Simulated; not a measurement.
# Angle-resolved view of the (110) face of fcc Al (12-atom slab), part 2 of 3

Wanted: the bands by layer, the work function or ionisation potential, and valence spectra of the (110) face of fcc Al (12-atom slab).

Measurements to set the runs against:
- Work function, clean Al(110): 4.28 eV (quoted literature experimental value). Quoted in “Microstructure, Corrosion and Mechanical Properties of TiC Particles/Al-5Mg Composite Fillers for Tungsten Arc Welding of 5083 Aluminum Alloy”, 2019, pmc:6766326.

DFT, PBEsol, plane-wave PAW, default files, scalar-relativistic.

So far, work function, upper face (eV): step 2 (relaxation) 4.06.

**3. Layer-resolved bands, DOS and potential (continued)**

A(k,E), total over k along the path and E. Zero: Fermi level.

Ten even steps from '0' (0.09 eV⁻¹) to '9' (7.91 eV⁻¹), each cell a mean:
```
0111142311134435538765311214333442000
2122122122245454545532243323233512322
1110114233333446351544643253324500011
0000124322235574422375324412235410000
0112111333345543412265454423336122100
3121102333335445220116543122265001233
1100122434564633212237642334652200001
0001121255433541112211534434471131000
1122102233223431000000455355532013211
2111111122343133110001385644812100122
0100123344320022212233137567430220000
0112111311000112321111147666212023110
3121222100001003221113324887312201233
1211223111110011223332133693231220001
1221222111000100421112324584313023111
3122230000001101133332244525332201233
1212331000110010132234444103422231011
1232311111100010134444541000543213211
3123200000001101115555300000243321233
1223110000011010124321000000044323111
3231001111100101120000000000015432333
2321000000001011110000000000001533222
```
Columns: k along the path (Å⁻¹) from 0 to 3.75 (not evenly spaced); rows upwards: E (eV) from -7.7 to 1.82.

A(k,E), top over k along the path and E. Zero: Fermi level.

Ten even steps from '_' (0.01 eV⁻¹) to '@' (1.20 eV⁻¹), each cell a mean:
```
__....::..==--==::::::==++==++##**--@@@@@@##++::::--..**====****==--....__
==------::::--::------==%%****==++++==**++--::**++**==++--**++++..--======
::::......::++------==--==##++**==++..--****##**++--%%++**--##--____..::::
__..__..::--==++----====++####==++::--==%%##++--****::----****==::..______
..::::--......========++++**++====..----==******++**==++++++++..--==::....
==::--::::..::--++++====**==++**::--......++**++==::==----##++....::======
..::..__::----======****==**------::::--==**##++::====++%%++----..__......
__........::::--**++==----====..::::::::....====++++--==++**..::==..______
::::----::..::------------====::....________::**##==++****--::__..==--::::
--::::..::::::::------==--..::++::..____..::==##**##++==##..--::__..::----
__......::==++++====--::____::----::----====::::####%%@@::--..----..______
..::::::....::::....______::..::----::::....::==++%%%%**--::::..::--::....
==..::::----::..______..::..__--::::....::--==::==%%@@##--..::::....--====
..::..::::----......::::____....----====--::::====**%%==::==..::::........
..::::::::--::........____....__--::::::::--++--++====++==::--..::--::....
--..::--::::____________....__....====++==----++==::..======::--....------
..::..::--::..______....____..__..--------======::____..==----::--........
..::--::::............____....__..--++======--::________--++==--::==--::..
==::::--..______________....__::....------::..__________..======--..--====
..----::....__________....__....::::......________________::====--==::::..
==----..____..........____....::::..________________________--====--======
::--..::..______________........::____________________________----==----::
```
Columns: k along the path (Å⁻¹) from 0 to 3.75 (not evenly spaced); rows upwards: E (eV) from -7.7 to 1.82.

A(k,E), middle over k along the path and E. Zero: Fermi level.

Ten even steps from '0' (0.02 eV⁻¹) to '9' (1.99 eV⁻¹), each cell a mean:
```
0001031211133424436644211103321331000
1111132122254343546432132212221511221
1100113233332435341653532132213600001
0000114322225455332365323311125310000
0111012322235443412275343222236122100
2111102233324444220024433121166001222
0100111422354523211127632333552200000
0001021255433440111111443434470121000
1112101133322431000000555355531012211
2110111122233132100001375533811100122
0100122344320033112222146547430110000
0112101211000102211111137655212012100
2021212200001003221112314787212200122
0111123101110011223321123883120220000
0111122111000000421112224494312023110
3111220000000001232222343624321201233
1201330000010010122234435104322121011
1222200110000110134433451001542112211
2123200000001101013445410000334221222
1223210000011010125431000000053322111
2221001111100101121000000000015332222
2231000000001001120000000000002524322
```
Columns: k along the path (Å⁻¹) from 0 to 3.75 (not evenly spaced); rows upwards: E (eV) from -7.7 to 1.82.

Peaks of A(k,E) at the labelled points: for each region the eleven nearest the zero at most, each over 6 % of that point's highest, and the highest may be left out; weight and spread sum the levels within three half widths or 0.3 eV, so near peaks share levels. Peaks of the spectral function, the first 40 of 99 rows:

| point | weight on | E (eV) | A (1/eV) | weight near the peak | rms spread of levels (eV) |
| --- | --- | --- | --- | --- | --- |
| X | total | -7.14 | 3.564 | 2 | 0 |
| X | total | -6.16 | 3.467 | 2 | 0 |
| X | total | -4.92 | 3.398 | 2 | 0 |
| X | total | -3.6 | 3.367 | 2 | 0 |
| X | total | -2.14 | 3.339 | 2 | 0 |
| X | total | -0.58 | 3.319 | 2 | 0 |
| X | total | 1.08 | 3.298 | 2 | 0 |
| X | top | -7.14 | 0.767 | 0.435 | 0 |
| X | top | -6.16 | 0.662 | 0.38 | 0 |
| X | top | -4.92 | 0.586 | 0.342 | 0 |
| X | top | -3.6 | 0.643 | 0.381 | 0 |
| X | top | -2.14 | 0.708 | 0.425 | 0 |
| X | top | -0.58 | 0.746 | 0.45 | 0 |
| X | top | 1.08 | 0.764 | 0.464 | 0 |
| X | middle | -7.14 | 0.722 | 0.389 | 0 |
| X | middle | -6.16 | 0.74 | 0.424 | 0 |
| X | middle | -4.92 | 0.897 | 0.537 | 0 |
| X | middle | -3.6 | 0.573 | 0.332 | 0 |
| X | middle | -2.14 | 0.744 | 0.449 | 0 |
| X | middle | -0.58 | 0.646 | 0.388 | 0 |
| X | middle | 1.08 | 0.605 | 0.366 | 0 |
| Γ | total | -4.3 | 1.775 | 1 | 0 |
| Γ | total | -2.8 | 4.048 | 3 | 0.133 |
| Γ | total | -2.02 | 2.659 | 3 | 0.41 |
| Γ | total | -1.28 | 5.584 | 4 | 0.127 |
| Γ | total | -0.52 | 3.343 | 3 | 0.25 |
| Γ | total | -0.04 | 2.683 | 4 | 0.426 |
| Γ | total | 0.54 | 2.872 | 3 | 0.324 |
| Γ | total | 0.74 | 2.907 | 3 | 0.268 |
| Γ | total | 1.12 | 2.458 | 2 | 0.192 |
| Γ | top | -4.3 | 0.388 | 0.224 | 0 |
| Γ | top | -2.8 | 0.602 | 0.427 | 0.128 |
| Γ | top | -2.02 | 0.485 | 0.383 | 0.32 |
| Γ | top | -1.28 | 1.023 | 0.633 | 0.079 |
| Γ | top | -0.5 | 0.659 | 0.66 | 0.259 |
| Γ | top | -0.02 | 0.627 | 0.656 | 0.352 |
| Γ | top | 0.52 | 0.548 | 0.618 | 0.328 |
| Γ | top | 1.12 | 0.448 | 0.335 | 0.192 |
| Γ | middle | -5.74 | 0.294 | 0.167 | 0 |
| Γ | middle | -4.3 | 0.388 | 0.218 | 0 |

The DOS has structure finer than the step of the table below, so its rows give means over 0.5 eV, whole bins alone (the curve runs from -12.8 to 1.98 eV). Peaks (eV: height): total -3.62: 5.37, -2.73: 5.31, -2.23: 5.28, -1.52: 5.27, -0.82: 5.91, 0.17: 6.30, 1.57: 6.99; Al 3p -3.62: 3.74, -2.73: 3.84, -2.23: 3.90, -1.52: 3.82, -0.82: 4.06, 0.17: 3.97, 1.57: 4.45; Al 3s -4.83: 1.54, -3.62: 1.57, -2.73: 1.38, -2.23: 1.30, -0.82: 1.63, 0.07: 1.98, 1.57: 1.92.

The DOS by E, zero at the Fermi level; means over each step; values in states/eV/cell:

| E (eV) | total | Al 3p | Al 3s |
| --- | --- | --- | --- |
| -12.0 | 0 | 0 | 0 |
| -11.5 | 8.4e-4 | 8.8e-5 | 7.5e-4 |
| -11.0 | 0.261 | 0.0555 | 0.205 |
| -10.5 | 0.895 | 0.343 | 0.550 |
| -10.0 | 1.37 | 0.693 | 0.676 |
| -9.5 | 1.62 | 0.933 | 0.684 |
| -9.0 | 1.90 | 1.15 | 0.741 |
| -8.5 | 2.33 | 1.48 | 0.839 |
| -8.0 | 2.38 | 1.53 | 0.840 |
| -7.5 | 2.53 | 1.67 | 0.855 |
| -7.0 | 2.95 | 1.93 | 1.00 |
| -6.5 | 3.01 | 1.99 | 0.999 |
| -6.0 | 3.15 | 2.08 | 1.05 |
| -5.5 | 3.49 | 2.32 | 1.15 |
| -5.0 | 3.83 | 2.52 | 1.27 |
| -4.5 | 3.53 | 2.33 | 1.17 |
| -4.0 | 3.96 | 2.63 | 1.28 |
| -3.5 | 4.48 | 3.08 | 1.34 |
| -3.0 | 4.42 | 3.10 | 1.26 |
| -2.5 | 4.66 | 3.42 | 1.16 |
| -2.0 | 4.62 | 3.43 | 1.11 |
| -1.5 | 4.68 | 3.35 | 1.21 |
| -1.0 | 4.88 | 3.28 | 1.41 |
| -0.5 | 4.48 | 3.00 | 1.30 |
| 0.0 | 5.68 | 3.59 | 1.78 |
| 0.5 | 5.52 | 3.67 | 1.53 |
| 1.0 | 4.88 | 3.15 | 1.42 |
| 1.5 | 6.30 | 4.08 | 1.71 |

This run's widths, added to any smearing of the DOS itself: Gaussian 0.35 eV, Lorentzian 0.1 eV plus 0.05 an eV of depth. Intensity against binding energy, zero at the Fermi level; values in % of the maximum within 13 eV:

| binding energy (eV) | 21.2 eV | 60 eV | 250 eV | 1486.7 eV | 5950 eV |
| --- | --- | --- | --- | --- | --- |
| -1 | 2.39 | 2.32 | 2.36 | 2.42 | 2.44 |
| 0 | 56.0 | 54.4 | 55.1 | 57.8 | 58.8 |
| 1 | 96.9 | 97.0 | 96.9 | 97.2 | 97.4 |
| 2 | 87.6 | 90.9 | 89.8 | 83.6 | 81.1 |
| 3 | 89.5 | 88.4 | 89.4 | 88.8 | 88.3 |
| 4 | 85.1 | 79.9 | 83.2 | 87.9 | 89.3 |
| 5 | 79.0 | 71.9 | 76.6 | 82.7 | 84.5 |
| 6 | 68.0 | 61.3 | 65.8 | 71.3 | 72.9 |
| 7 | 60.9 | 54.2 | 58.6 | 64.4 | 66.1 |
| 8 | 51.7 | 44.8 | 49.4 | 55.6 | 57.5 |
| 9 | 42.3 | 34.8 | 39.6 | 47.0 | 49.4 |
| 10 | 31.1 | 23.0 | 27.9 | 36.9 | 40.1 |
| 11 | 12.1 | 7.97 | 10.4 | 15.4 | 17.3 |
| 12 | - | 2.09 | 2.52 | 3.32 | 3.60 |

Maxima picked by a test of local sharpness, so broad peaks and shoulders can be missing; peaks within 0.45 eV of a curve's cut are left out. Valence peaks, by row:

| photon energy (eV) | binding energy (eV) | height (% of the maximum within 13 eV) | main shell | its share (%) |
| --- | --- | --- | --- | --- |
| 21.2 | 4.85 | 81.05 | Al 3s | 64.42 |
| 21.2 | 3.65 | 91.52 | Al 3s | 61.63 |
| 21.2 | 2.8 | 92.48 | Al 3s | 57.58 |
| 21.2 | 2.25 | 90.73 | Al 3s | 54.32 |
| 21.2 | 0.85 | 100 | Al 3s | 59.31 |
| 60 | 4.8 | 74.17 | Al 3p | 55.72 |
| 60 | 3.6 | 86.91 | Al 3p | 58.96 |
| 60 | 2.7 | 94.46 | Al 3p | 64.43 |
| 60 | 2.25 | 94.25 | Al 3p | 67.73 |
| 60 | 1.45 | 93.35 | Al 3p | 66.74 |
| 60 | 0.85 | 100 | Al 3p | 63.35 |
| 250 | 4.8 | 78.65 | Al 3s | 52.87 |
| 250 | 3.6 | 90.21 | Al 3p | 50.22 |
| 250 | 2.75 | 93.61 | Al 3p | 54.85 |
| 250 | 2.2 | 92.96 | Al 3p | 58.07 |
| 250 | 1.45 | 92.48 | Al 3p | 56.05 |
| 250 | 0.85 | 100 | Al 3p | 52.87 |
| 1487 | 4.85 | 84.73 | Al 3s | 84.26 |
| 1487 | 3.65 | 93.18 | Al 3s | 82.64 |
| 1487 | 2.85 | 90.24 | Al 3s | 80.48 |
| 1487 | 2.25 | 86.68 | Al 3s | 78.32 |
| 1487 | 0.85 | 100 | Al 3s | 81.59 |
| 1487 | 0.3 | 92.45 | Al 3s | 82.91 |
| 5950 | 4.85 | 86.6 | Al 3s | 95.64 |
| 5950 | 3.65 | 93.88 | Al 3s | 95.12 |
| 5950 | 2.85 | 89.07 | Al 3s | 94.42 |
| 5950 | 2.25 | 84.22 | Al 3s | 93.71 |
| 5950 | 0.85 | 100 | Al 3s | 94.81 |
| 5950 | 0.3 | 93.49 | Al 3s | 95.24 |

The planar mean, electrostatic potential oscillates, so the rows of the table below give means over windows of 1.47 Å about each position, cut where the curve ends. Its maxima inside the range that stand out by 2 % of the span (Å: eV): 9.6: -4.25, 10.9: -4.14, 12.3: -4.20, 13.7: -4.15, 15.1: -4.15, 16.6: -4.15, 18.1: -4.15, 19.4: -4.20, 20.9: -4.14, 22.2: -4.25. Its minima: 8.8: -6.26, 10.1: -4.59, 11.6: -5.40, 12.9: -4.99, 14.4: -5.13, 15.9: -5.12, 17.3: -5.13, 18.8: -4.99, 20.1: -5.40, 21.6: -4.59, 22.9: -6.26.

From the Fermi level. The planar mean, electrostatic potential by z; means over each step:

z (Å), planar mean, electrostatic potential (eV) and a bar from the least value:
```
     0.73       4.09 ##############################
     2.21       4.09 ##############################
     3.68       4.09 ##############################
     5.15       4.05 ##############################
     6.62       2.77 ##########################
     8.09      -3.97 ####
     9.55      -4.73 #
    11.03      -4.64 ##
    12.50      -4.63 ##
    13.97      -4.61 ##
    15.44      -4.61 ##
    16.91      -4.61 ##
    18.38      -4.56 ##
    19.85      -4.74 #
    21.32      -4.39 ##
    22.79      -5.15 
    24.26      -1.13 #############
    25.73       3.77 #############################
    27.20       4.08 ##############################
    28.67       4.09 ##############################
    30.14       4.09 ##############################
```

The intensity has structure finer than the step of the table below, so its rows give means over 0.5 eV, whole bins alone (the curve runs from -12.8 to 1.38 eV). Peaks (eV: height): Al K-beta -2.23: 99.9; Al K-beta, E along x -2.23: 96.8; Al K-beta, E along y -2.12: 102; Al K-beta, E along z -0.93: 105; Al L2,3 -3.62: 88.3, -0.82: 97.3, -0.23: 97.5.

Shapes are the site's partial DOS without matrix elements, which overweights lines from ligand s bands. Intensity against emission energy less the core level's binding energy, zero at the Fermi level; means over each step; values in % of the unpolarised maximum:

| emission energy less the core level's binding energy (eV) | Al K-beta | Al K-beta, E along x | Al K-beta, E along y | Al K-beta, E along z | Al L2,3 |
| --- | --- | --- | --- | --- | --- |
| -12.5 | 2.25 | 2.26 | 2.31 | 2.17 | 1.78 |
| -12.0 | 3.00 | 3.01 | 3.07 | 2.90 | 2.77 |
| -11.5 | 4.41 | 4.43 | 4.51 | 4.30 | 5.64 |
| -11.0 | 7.53 | 7.55 | 7.67 | 7.37 | 15.8 |
| -10.5 | 13.2 | 13.3 | 13.4 | 12.8 | 29.6 |
| -10.0 | 20.2 | 20.4 | 20.7 | 19.5 | 37.5 |
| -9.5 | 27.2 | 27.6 | 28.0 | 26.0 | 41.9 |
| -9.0 | 33.7 | 34.1 | 34.7 | 32.2 | 45.5 |
| -8.5 | 39.7 | 40.4 | 41.2 | 37.7 | 49.3 |
| -8.0 | 45.1 | 45.6 | 46.5 | 43.0 | 52.6 |
| -7.5 | 49.8 | 50.9 | 52.3 | 46.1 | 55.1 |
| -7.0 | 54.4 | 54.9 | 56.5 | 51.8 | 60.1 |
| -6.5 | 58.8 | 60.0 | 61.8 | 54.5 | 63.4 |
| -6.0 | 62.4 | 63.3 | 66.2 | 57.7 | 66.3 |
| -5.5 | 66.5 | 66.9 | 69.6 | 63.0 | 70.4 |
| -5.0 | 71.4 | 72.1 | 77.2 | 65.0 | 77.2 |
| -4.5 | 73.7 | 73.9 | 80.4 | 66.9 | 76.3 |
| -4.0 | 80.1 | 79.5 | 84.4 | 76.4 | 81.3 |
| -3.5 | 86.9 | 86.6 | 91.3 | 82.8 | 83.5 |
| -3.0 | 91.6 | 90.9 | 94.7 | 89.1 | 79.6 |
| -2.5 | 98.1 | 95.5 | 98.3 | 100 | 75.3 |
| -2.0 | 98.3 | 94.6 | 100 | 100 | 72.0 |
| -1.5 | 95.4 | 92.7 | 92.0 | 101 | 77.6 |
| -1.0 | 93.0 | 90.8 | 84.6 | 103 | 89.6 |
| -0.5 | 84.1 | 82.4 | 73.4 | 95.4 | 86.2 |
| 0.0 | 50.5 | 49.2 | 43.9 | 54.2 | 54.0 |
| 0.5 | 14.7 | 14.2 | 13.1 | 15.4 | 1.58 |
| 1.0 | 6.89 | 6.73 | 6.38 | 7.27 | 0.957 |

Cost of the run (SCF, states at listed k-points, fields at the nuclei and DOS, PBEsol, Al, 12 atoms, k-mesh 10×14×1, cutoff 420 eV): 26 s of wall time on 4 threads of AMD EPYC 7R13 (Zen 3), shared host.

(Continued in part 3 of 3.)

[Logs are printed without paths, hosts, clocks, repeated set-up lines and the standing remarks that a program may print on its own settings, such as how far it seeks lower states.]

[Hosts, paths, dates, database ids (printed as entryN), source tags and the programs' standing remarks are cut or masked in the printed files.]

[Maps of the electrostatic potential energy from the program leave out the sawtooth potential of an applied field or a dipole correction, so their vacuum need not be flat; work functions include it.]
